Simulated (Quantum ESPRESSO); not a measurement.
# Hf (Hafnium): converging a phonon run, part 3 of 8

Aim: how the phonons of Hf (Hafnium) move with one setting, and at what cost.

Quantum ESPRESSO 7.5; DFT LDA, scalar-relativistic, plane waves, PseudoDojo norm-conserving pseudopotentials.

So far. Step 5 (Linear response at Γ): The acoustic modes at Γ come out as far as 0.6 cm⁻¹ from zero, where they should vanish, a small numerical error. Step 6 (Modes with the sum rule): The rule moves no optical mode by more than 0.1 cm⁻¹. The relaxed cell has a = 3.107, c = 4.922 Å (conventional setting).

## 13. Self-consistent run for the response, cutoff 46 Ry

Contents of scf.in:

```
&control
   calculation = 'scf'
   prefix = 'x'
   outdir = './tmp'
   pseudo_dir = './pseudo'
   tprnfor = .true.
   tstress = .true.
/
&system
   ibrav = 4
   celldm(1) = 5.87217501
   celldm(3) = 1.58394751
   nat = 2
   ntyp = 1
   ecutwfc = 46.0
   occupations = 'smearing'
   smearing = 'mv'
   degauss = 0.02
/
&electrons
   conv_thr = 1.0d-12
   mixing_beta = 0.7
   electron_maxstep = 100
/
ATOMIC_SPECIES
 Hf    178.4900  Hf.upf
ATOMIC_POSITIONS crystal
 Hf     0.333333333   0.666666667   0.250000000
 Hf     0.666666667   0.333333333   0.750000000
K_POINTS automatic
 15 15 8 0 0 0
```

The run is started by

```console
> OMP_NUM_THREADS=1 mpirun -n 4 pw.x -nk 4 -in scf.in > scf.out
```

Output:

```text
[banners, grids, parts of the stress and lines that vanish by symmetry left out]
[banner, memory and clock lines left out]
Program PWSCF v.7.5

[...]
kinetic-energy cutoff     =      46.0000  Ry
     charge density cutoff     =     184.0000  Ry
     scf convergence threshold =      1.0E-12
[...]
Exchange-correlation= SLA  PW   NOGX NOGC
                           (   1   4   0   0   0   0   0)
[...]
24 Sym. Ops., with inversion, found (12 have fractional translation)
[...]
number of k points=   135  Marzari-Vanderbilt smearing, width (Ry)=  0.0200
[...]
c_bands:  1 eigenvalues not converged
[...]
End of self-consistent calculation
[...]
the Fermi energy is    15.6906 ev
!    total energy              =    -225.78568184 Ry
[...]
convergence has been achieved in   8 iterations
[...]
atom    1 type  1   force =     0.00000000    0.00000000    0.00000000
     atom    2 type  1   force =     0.00000000    0.00000000    0.00000000
     Total force =     0.000000     Total SCF correction =     0.000000
[...]
total   stress  (Ry/bohr**3)                   (kbar)     P=      -17.65
[...]
XML data file, charge density, pseudopotentials, collected wavefunctions
```

Elapsed: 11 s, on 4 MPI ranks of Arm Neoverse V2, shared host; 42 s of CPU time.

## 14. Linear response at Γ, cutoff 46 Ry

It starts from a fresh copy of the ground state of step 13.

Contents of ph.in:

```
phonons
&inputph
   prefix = 'x'
   outdir = './tmp'
   fildyn = 's.dyn'
   tr2_ph = 1.0d-18
   alpha_mix(1) = 0.4
   nmix_ph = 8
/
0.000000000000 0.000000000000 0.000000000000
```

The run is started by

```console
> OMP_NUM_THREADS=1 mpirun -n 4 ph.x -nk 4 -in ph.in > ph.out
```

Output:

```text
[banners, grids, parts of the stress and lines that vanish by symmetry left out]
[banner, memory and clock lines left out]
Program PHONON v.7.5

[...]
Exchange-correlation= PW
                           (   1   4   0   0   0   0   0)
[...]
kinetic-energy cut-off    =      46.0000  Ry
     charge density cut-off    =     184.0000  Ry
     convergence threshold     =      1.0E-18
[...]
Exchange-correlation= PW
                           (   1   4   0   0   0   0   0)
[...]
q = (   0.0000000   0.0000000   0.0000000 )
     25 Sym.Ops. (with q -> -q+G )
     G cutoff =  160.7149  (  11693 G-vectors)     FFT grid: ( 25, 25, 48)
     number of k points=   135  Marzari-Vanderbilt smearing, width (Ry)=  0.0200
[...]
Mode symmetry, D_6h(6/mmm) point group:
[...]
Representation #   1 mode #   1
[...]
End of self-consistent calculation
     Convergence has been achieved
     Representation #   2 modes #   2   3
[...]
End of self-consistent calculation
     Convergence has been achieved
     Representation #   3 mode #   4
[...]
End of self-consistent calculation
     Convergence has been achieved
     Representation #   4 modes #   5   6
[...]
End of self-consistent calculation
     Convergence has been achieved
[...]
q = (    0.000000000   0.000000000   0.000000000 )
[...]
freq (    1) =       0.007080 [THz] =       0.236163 [cm-1]
     freq (    2) =       0.016427 [THz] =       0.547950 [cm-1]
     freq (    3) =       0.016427 [THz] =       0.547950 [cm-1]
     freq (    4) =       2.159577 [THz] =      72.035743 [cm-1]
     freq (    5) =       2.159577 [THz] =      72.035743 [cm-1]
     freq (    6) =       3.408362 [THz] =     113.690707 [cm-1]
[...]
Mode symmetry, D_6h(6/mmm) point group:
     freq (   1-   1) =          0.2  [cm-1]   --> A_2u            I
     freq (   2-   3) =          0.5  [cm-1]   --> E_1u            I
     freq (   4-   5) =         72.0  [cm-1]   --> E_2g            R
     freq (   6-   6) =        113.7  [cm-1]   --> B_1g
```

The job ended after 2.4 min (4 MPI ranks).

The highest optical mode lies at 113.7 cm⁻¹, -1.5 from the run before, and the lowest at 72.0 cm⁻¹.

## 15. Zone-centre response, cutoff 58 Ry

It starts from a fresh copy of the ground state of step 4.

ph.in is that of step 14.

Output:

```text
[banners, grids, parts of the stress and lines that vanish by symmetry left out]
[banner, memory and clock lines left out]
Program PHONON v.7.5

[...]
Exchange-correlation= PW
                           (   1   4   0   0   0   0   0)
[...]
kinetic-energy cut-off    =      58.0000  Ry
     charge density cut-off    =     232.0000  Ry
     convergence threshold     =      1.0E-18
[...]
Exchange-correlation= PW
                           (   1   4   0   0   0   0   0)
[...]
q = (   0.0000000   0.0000000   0.0000000 )
     25 Sym.Ops. (with q -> -q+G )
     G cutoff =  202.6405  (  16611 G-vectors)     FFT grid: ( 30, 30, 48)
     number of k points=   135  Marzari-Vanderbilt smearing, width (Ry)=  0.0200
[...]
Mode symmetry, D_6h(6/mmm) point group:
[...]
Representation #   1 mode #   1
[...]
End of self-consistent calculation
     Convergence has been achieved
     Representation #   2 modes #   2   3
[...]
End of self-consistent calculation
     Convergence has been achieved
     Representation #   3 mode #   4
[...]
End of self-consistent calculation
     Convergence has been achieved
     Representation #   4 modes #   5   6
[...]
End of self-consistent calculation
     Convergence has been achieved
[...]
q = (    0.000000000   0.000000000   0.000000000 )
[...]
freq (    1) =       0.008151 [THz] =       0.271874 [cm-1]
     freq (    2) =       0.018392 [THz] =       0.613494 [cm-1]
     freq (    3) =       0.018392 [THz] =       0.613494 [cm-1]
     freq (    4) =       2.162245 [THz] =      72.124715 [cm-1]
     freq (    5) =       2.162245 [THz] =      72.124715 [cm-1]
     freq (    6) =       3.414089 [THz] =     113.881738 [cm-1]
[...]
Mode symmetry, D_6h(6/mmm) point group:
     freq (   1-   1) =          0.3  [cm-1]   --> A_2u            I
     freq (   2-   3) =          0.6  [cm-1]   --> E_1u            I
     freq (   4-   5) =         72.1  [cm-1]   --> E_2g            R
     freq (   6-   6) =        113.9  [cm-1]   --> B_1g
```

It took 3.7 min on 4 MPI ranks.

The highest optical mode lies at 113.9 cm⁻¹, +0.2 from the run before, and the lowest at 72.1 cm⁻¹.

## 16. Ground state, cutoff 72 Ry

scf.in: that of step 13 with these lines changed.

```diff
@@ -14,3 +14,3 @@
    ntyp = 1
-   ecutwfc = 46.0
+   ecutwfc = 72.0
    occupations = 'smearing'
```

The run is started by

```console
> OMP_NUM_THREADS=1 mpirun -n 4 pw.x -nk 4 -in scf.in > scf.out
```

Output:

```text
[banners, grids, parts of the stress and lines that vanish by symmetry left out]
[banner, memory and clock lines left out]
Program PWSCF v.7.5

[...]
kinetic-energy cutoff     =      72.0000  Ry
     charge density cutoff     =     288.0000  Ry
     scf convergence threshold =      1.0E-12
[...]
Exchange-correlation= SLA  PW   NOGX NOGC
                           (   1   4   0   0   0   0   0)
[...]
24 Sym. Ops., with inversion, found (12 have fractional translation)
[...]
number of k points=   135  Marzari-Vanderbilt smearing, width (Ry)=  0.0200
[...]
End of self-consistent calculation
[...]
the Fermi energy is    15.6903 ev
!    total energy              =    -225.78904946 Ry
[...]
convergence has been achieved in   8 iterations
[...]
atom    1 type  1   force =     0.00000000    0.00000000    0.00000000
     atom    2 type  1   force =     0.00000000    0.00000000    0.00000000
     Total force =     0.000000     Total SCF correction =     0.000000
[...]
total   stress  (Ry/bohr**3)                   (kbar)     P=       -0.03
[...]
XML data file, charge density, pseudopotentials, collected wavefunctions
```

It took 20 s on 4 MPI ranks; 78 s of CPU time.

## 17. Zone-centre response, cutoff 72 Ry

It starts from a fresh copy of the ground state of step 16.

ph.in is that of step 15.

The run is started by

```console
> OMP_NUM_THREADS=1 mpirun -n 4 ph.x -nk 4 -in ph.in > ph.out
```

Output:

```text
[banners, grids, parts of the stress and lines that vanish by symmetry left out]
[banner, memory and clock lines left out]
Program PHONON v.7.5

[...]
Exchange-correlation= PW
                           (   1   4   0   0   0   0   0)
[...]
kinetic-energy cut-off    =      72.0000  Ry
     charge density cut-off    =     288.0000  Ry
     convergence threshold     =      1.0E-18
[...]
Exchange-correlation= PW
                           (   1   4   0   0   0   0   0)
[...]
q = (   0.0000000   0.0000000   0.0000000 )
     25 Sym.Ops. (with q -> -q+G )
     G cutoff =  251.5537  (  22935 G-vectors)     FFT grid: ( 32, 32, 54)
     number of k points=   135  Marzari-Vanderbilt smearing, width (Ry)=  0.0200
[...]
Mode symmetry, D_6h(6/mmm) point group:
[...]
Representation #   1 mode #   1
[...]
End of self-consistent calculation
     Convergence has been achieved
     Representation #   2 modes #   2   3
[...]
End of self-consistent calculation
     Convergence has been achieved
     Representation #   3 mode #   4
[...]
End of self-consistent calculation
     Convergence has been achieved
     Representation #   4 modes #   5   6
[...]
End of self-consistent calculation
     Convergence has been achieved
[...]
q = (    0.000000000   0.000000000   0.000000000 )
[...]
freq (    1) =      -0.008585 [THz] =      -0.286374 [cm-1]
     freq (    2) =       0.012326 [THz] =       0.411138 [cm-1]
     freq (    3) =       0.012326 [THz] =       0.411138 [cm-1]
     freq (    4) =       2.162552 [THz] =      72.134954 [cm-1]
     freq (    5) =       2.162552 [THz] =      72.134954 [cm-1]
     freq (    6) =       3.414556 [THz] =     113.897332 [cm-1]
[...]
Mode symmetry, D_6h(6/mmm) point group:
     freq (   1-   1) =         -0.3  [cm-1]   --> A_2u            I
     freq (   2-   3) =          0.4  [cm-1]   --> E_1u            I
     freq (   4-   5) =         72.1  [cm-1]   --> E_2g            R
     freq (   6-   6) =        113.9  [cm-1]   --> B_1g
```

It took 4.5 min on 4 MPI ranks; 18 min of CPU time.

The highest optical mode lies at 113.9 cm⁻¹, +0.0 from the run before, and the lowest at 72.1 cm⁻¹.

## 18. The series together: ecutwfc

No sum rule. Series, by row:

| ecutwfc (Ry) | mode 1 (cm⁻¹) | mode 2 (cm⁻¹) | mode 3 (cm⁻¹) | mode 4 (cm⁻¹) | mode 5 (cm⁻¹) | mode 6 (cm⁻¹) | pressure (GPa) | CPU time (s) |
| --- | --- | --- | --- | --- | --- | --- | --- | --- |
| 20 | 0.06 | 0.06 | 0.4 | 71.66 | 71.66 | 122.7 | -55.25 | 227.4 |
| 29 | -0.29 | -0.29 | -0.13 | 71.02 | 71.02 | 116.1 | -30.28 | 372.2 |
| 38 | -0.22 | -0.22 | 0.22 | 72.09 | 72.09 | 115.2 | -9.45 | 548.7 |
| 46 | 0.24 | 0.55 | 0.55 | 72.04 | 72.04 | 113.7 | -1.77 | 625.4 |
| 58 | 0.27 | 0.61 | 0.61 | 72.12 | 72.12 | 113.9 | -0.01 | 952.9 |
| 72 | -0.29 | 0.41 | 0.41 | 72.13 | 72.13 | 113.9 | 0 | 1167 |

Shifts of the modes along the series. Frequency less that of the tightest run against ecutwfc:

```
ecutwfc (Ry)  optical mode 1 (cm⁻¹)  optical mode 3 (cm⁻¹)
        20.0                  -0.47                    8.8
        29.0                  -1.11                   2.22
        38.0                  -0.04                   1.26
        46.0                  -0.09                  -0.21
        58.0                  -0.01                  -0.02
        72.0                      0                      0
```

The optical modes lie up to 8.8 cm⁻¹ from the reference run of the series, and 0.02 cm⁻¹ in the run next to it. These are the frequencies of ph.x before the sum rule.

## 19. Ground state, k mesh 2×2×1

scf.in: that of step 16 with these lines changed.

```diff
@@ -14,3 +14,3 @@
    ntyp = 1
-   ecutwfc = 72.0
+   ecutwfc = 58.0
    occupations = 'smearing'
@@ -30,2 +30,2 @@
 K_POINTS automatic
- 15 15 8 0 0 0
+ 2 2 1 0 0 0
```

The run is started by

```console
> OMP_NUM_THREADS=1 mpirun -n 4 pw.x -nk 2 -in scf.in > scf.out
```

Output:

```text
[banners, grids, parts of the stress and lines that vanish by symmetry left out]
[banner, memory and clock lines left out]
Program PWSCF v.7.5

[...]
kinetic-energy cutoff     =      58.0000  Ry
     charge density cutoff     =     232.0000  Ry
     scf convergence threshold =      1.0E-12
[...]
Exchange-correlation= SLA  PW   NOGX NOGC
                           (   1   4   0   0   0   0   0)
[...]
24 Sym. Ops., with inversion, found (12 have fractional translation)
[...]
number of k points=     2  Marzari-Vanderbilt smearing, width (Ry)=  0.0200
[...]
End of self-consistent calculation
[...]
the Fermi energy is    16.5065 ev
!    total energy              =    -225.86044148 Ry
[...]
convergence has been achieved in  13 iterations
[...]
atom    1 type  1   force =     0.00000000    0.00000000    0.00000000
     atom    2 type  1   force =     0.00000000    0.00000000    0.00000000
     Total force =     0.000000     Total SCF correction =     0.000000
[...]
total   stress  (Ry/bohr**3)                   (kbar)     P=      -58.16
[...]
XML data file, charge density, pseudopotentials, collected wavefunctions
```

Run time: 1.1 s. Hardware: 4 MPI ranks.

## 20. Zone-centre response, k mesh 2×2×1

The response is a sum over the zone, so the k mesh is scanned at a fixed cell.

It starts from a fresh copy of the ground state of step 19.

ph.in is that of step 17.

The run is started by

```console
> OMP_NUM_THREADS=1 mpirun -n 4 ph.x -nk 2 -in ph.in > ph.out
```

Output:

```text
[banners, grids, parts of the stress and lines that vanish by symmetry left out]
[banner, memory and clock lines left out]
Program PHONON v.7.5

[...]
Exchange-correlation= PW
                           (   1   4   0   0   0   0   0)
[...]
kinetic-energy cut-off    =      58.0000  Ry
     charge density cut-off    =     232.0000  Ry
     convergence threshold     =      1.0E-18
[...]
Exchange-correlation= PW
                           (   1   4   0   0   0   0   0)
[...]
q = (   0.0000000   0.0000000   0.0000000 )
     25 Sym.Ops. (with q -> -q+G )
     G cutoff =  202.6405  (   8306 G-vectors)     FFT grid: ( 30, 30, 48)
     number of k points=     2  Marzari-Vanderbilt smearing, width (Ry)=  0.0200
[...]
Mode symmetry, D_6h(6/mmm) point group:
[...]
Representation #   1 mode #   1
[...]
End of self-consistent calculation
     Convergence has been achieved
     Representation #   2 modes #   2   3
[...]
End of self-consistent calculation
     Convergence has been achieved
     Representation #   3 mode #   4
[...]
End of self-consistent calculation
     Convergence has been achieved
     Representation #   4 modes #   5   6
[...]
End of self-consistent calculation
     Convergence has been achieved
[...]
q = (    0.000000000   0.000000000   0.000000000 )
[...]
freq (    1) =      -2.361473 [THz] =     -78.770267 [cm-1]
     freq (    2) =      -2.361473 [THz] =     -78.770267 [cm-1]
     freq (    3) =       0.019515 [THz] =       0.650953 [cm-1]
     freq (    4) =       0.025525 [THz] =       0.851407 [cm-1]
     freq (    5) =       0.025525 [THz] =       0.851407 [cm-1]
     freq (    6) =       5.016087 [THz] =     167.318662 [cm-1]
[...]
Mode symmetry, D_6h(6/mmm) point group:
     freq (   1-   2) =        -78.8  [cm-1]   --> E_2g            R
     freq (   3-   3) =          0.7  [cm-1]   --> A_2u            I
     freq (   4-   5) =          0.9  [cm-1]   --> E_1u            I
     freq (   6-   6) =        167.3  [cm-1]   --> B_1g
```

Run time: 5.1 s. Hardware: 4 MPI ranks; 20 s of CPU time.

## 21. Ground state, k mesh 3×3×2

scf.in: that of step 19 with these lines changed.

```diff
@@ -30,2 +30,2 @@
 K_POINTS automatic
- 2 2 1 0 0 0
+ 3 3 2 0 0 0
```

The run is started by

```console
> OMP_NUM_THREADS=1 mpirun -n 4 pw.x -nk 4 -in scf.in > scf.out
```

Output:

```text
[banners, grids, parts of the stress and lines that vanish by symmetry left out]
[banner, memory and clock lines left out]
Program PWSCF v.7.5

[...]
kinetic-energy cutoff     =      58.0000  Ry
     charge density cutoff     =     232.0000  Ry
     scf convergence threshold =      1.0E-12
[...]
Exchange-correlation= SLA  PW   NOGX NOGC
                           (   1   4   0   0   0   0   0)
[...]
24 Sym. Ops., with inversion, found (12 have fractional translation)
[...]
number of k points=     6  Marzari-Vanderbilt smearing, width (Ry)=  0.0200
[...]
End of self-consistent calculation
[...]
the Fermi energy is    15.7881 ev
!    total energy              =    -225.79273439 Ry
[...]
convergence has been achieved in   9 iterations
[...]
atom    1 type  1   force =     0.00000000    0.00000000    0.00000000
     atom    2 type  1   force =     0.00000000    0.00000000    0.00000000
     Total force =     0.000000     Total SCF correction =     0.000000
[...]
total   stress  (Ry/bohr**3)                   (kbar)     P=       -4.15
[...]
XML data file, charge density, pseudopotentials, collected wavefunctions
```

Elapsed: 1.8 s, on 4 MPI ranks; 6.8 s of CPU time.

## 22. Linear response at Γ, k mesh 3×3×2

It starts from a fresh copy of the ground state of step 21.

ph.in is that of step 20.

The run is started by

```console
> OMP_NUM_THREADS=1 mpirun -n 4 ph.x -nk 4 -in ph.in > ph.out
```

Output:

```text
[banners, grids, parts of the stress and lines that vanish by symmetry left out]
[banner, memory and clock lines left out]
Program PHONON v.7.5

[...]
Exchange-correlation= PW
                           (   1   4   0   0   0   0   0)
[...]
kinetic-energy cut-off    =      58.0000  Ry
     charge density cut-off    =     232.0000  Ry
     convergence threshold     =      1.0E-18
[...]
Exchange-correlation= PW
                           (   1   4   0   0   0   0   0)
[...]
q = (   0.0000000   0.0000000   0.0000000 )
     25 Sym.Ops. (with q -> -q+G )
     G cutoff =  202.6405  (  16611 G-vectors)     FFT grid: ( 30, 30, 48)
     number of k points=     6  Marzari-Vanderbilt smearing, width (Ry)=  0.0200
[...]
Mode symmetry, D_6h(6/mmm) point group:
[...]
Representation #   1 mode #   1
[...]
End of self-consistent calculation
     Convergence has been achieved
     Representation #   2 modes #   2   3
[...]
End of self-consistent calculation
     Convergence has been achieved
     Representation #   3 mode #   4
[...]
End of self-consistent calculation
     Convergence has been achieved
     Representation #   4 modes #   5   6
[...]
End of self-consistent calculation
     Convergence has been achieved
[...]
q = (    0.000000000   0.000000000   0.000000000 )
[...]
freq (    1) =      -0.011252 [THz] =      -0.375312 [cm-1]
     freq (    2) =       0.014762 [THz] =       0.492392 [cm-1]
     freq (    3) =       0.014762 [THz] =       0.492392 [cm-1]
     freq (    4) =       1.899450 [THz] =      63.358837 [cm-1]
     freq (    5) =       2.052757 [THz] =      68.472587 [cm-1]
     freq (    6) =       2.052757 [THz] =      68.472587 [cm-1]
[...]
Mode symmetry, D_6h(6/mmm) point group:
     freq (   1-   1) =         -0.4  [cm-1]   --> A_2u            I
     freq (   2-   3) =          0.5  [cm-1]   --> E_1u            I
     freq (   4-   4) =         63.4  [cm-1]   --> B_1g
     freq (   5-   6) =         68.5  [cm-1]   --> E_2g            R
```

It took 13 s on 4 MPI ranks; 51 s of CPU time.

## 23. Ground state, k mesh 4×4×2

scf.in: that of step 21 with these lines changed.

```diff
@@ -30,2 +30,2 @@
 K_POINTS automatic
- 3 3 2 0 0 0
+ 4 4 2 0 0 0
```

The run is started by

```console
> OMP_NUM_THREADS=1 mpirun -n 4 pw.x -nk 4 -in scf.in > scf.out
```

Output:

```text
[banners, grids, parts of the stress and lines that vanish by symmetry left out]
[banner, memory and clock lines left out]
Program PWSCF v.7.5

[...]
kinetic-energy cutoff     =      58.0000  Ry
     charge density cutoff     =     232.0000  Ry
     scf convergence threshold =      1.0E-12
[...]
Exchange-correlation= SLA  PW   NOGX NOGC
                           (   1   4   0   0   0   0   0)
[...]
24 Sym. Ops., with inversion, found (12 have fractional translation)
[...]
number of k points=     8  Marzari-Vanderbilt smearing, width (Ry)=  0.0200
[...]
End of self-consistent calculation
[...]
the Fermi energy is    15.5201 ev
!    total energy              =    -225.78493285 Ry
[...]
convergence has been achieved in   8 iterations
[...]
atom    1 type  1   force =     0.00000000    0.00000000    0.00000000
     atom    2 type  1   force =     0.00000000    0.00000000    0.00000000
     Total force =     0.000000     Total SCF correction =     0.000000
[...]
total   stress  (Ry/bohr**3)                   (kbar)     P=        2.67
[...]
XML data file, charge density, pseudopotentials, collected wavefunctions
```

Elapsed: 1.7 s, on 4 MPI ranks; 6.4 s of CPU time.

(Part 3 of 8 ends here.)

[Host names and launcher messages were left out of these logs when they were recorded.]

[Logs are printed without paths, hosts, clocks, repeated set-up lines and the standing remarks that a program may print on its own settings, such as how far it seeks lower states.]

[Hosts, paths, dates, database ids (printed as entryN), source tags and the programs' standing remarks are cut or masked in the printed files.]
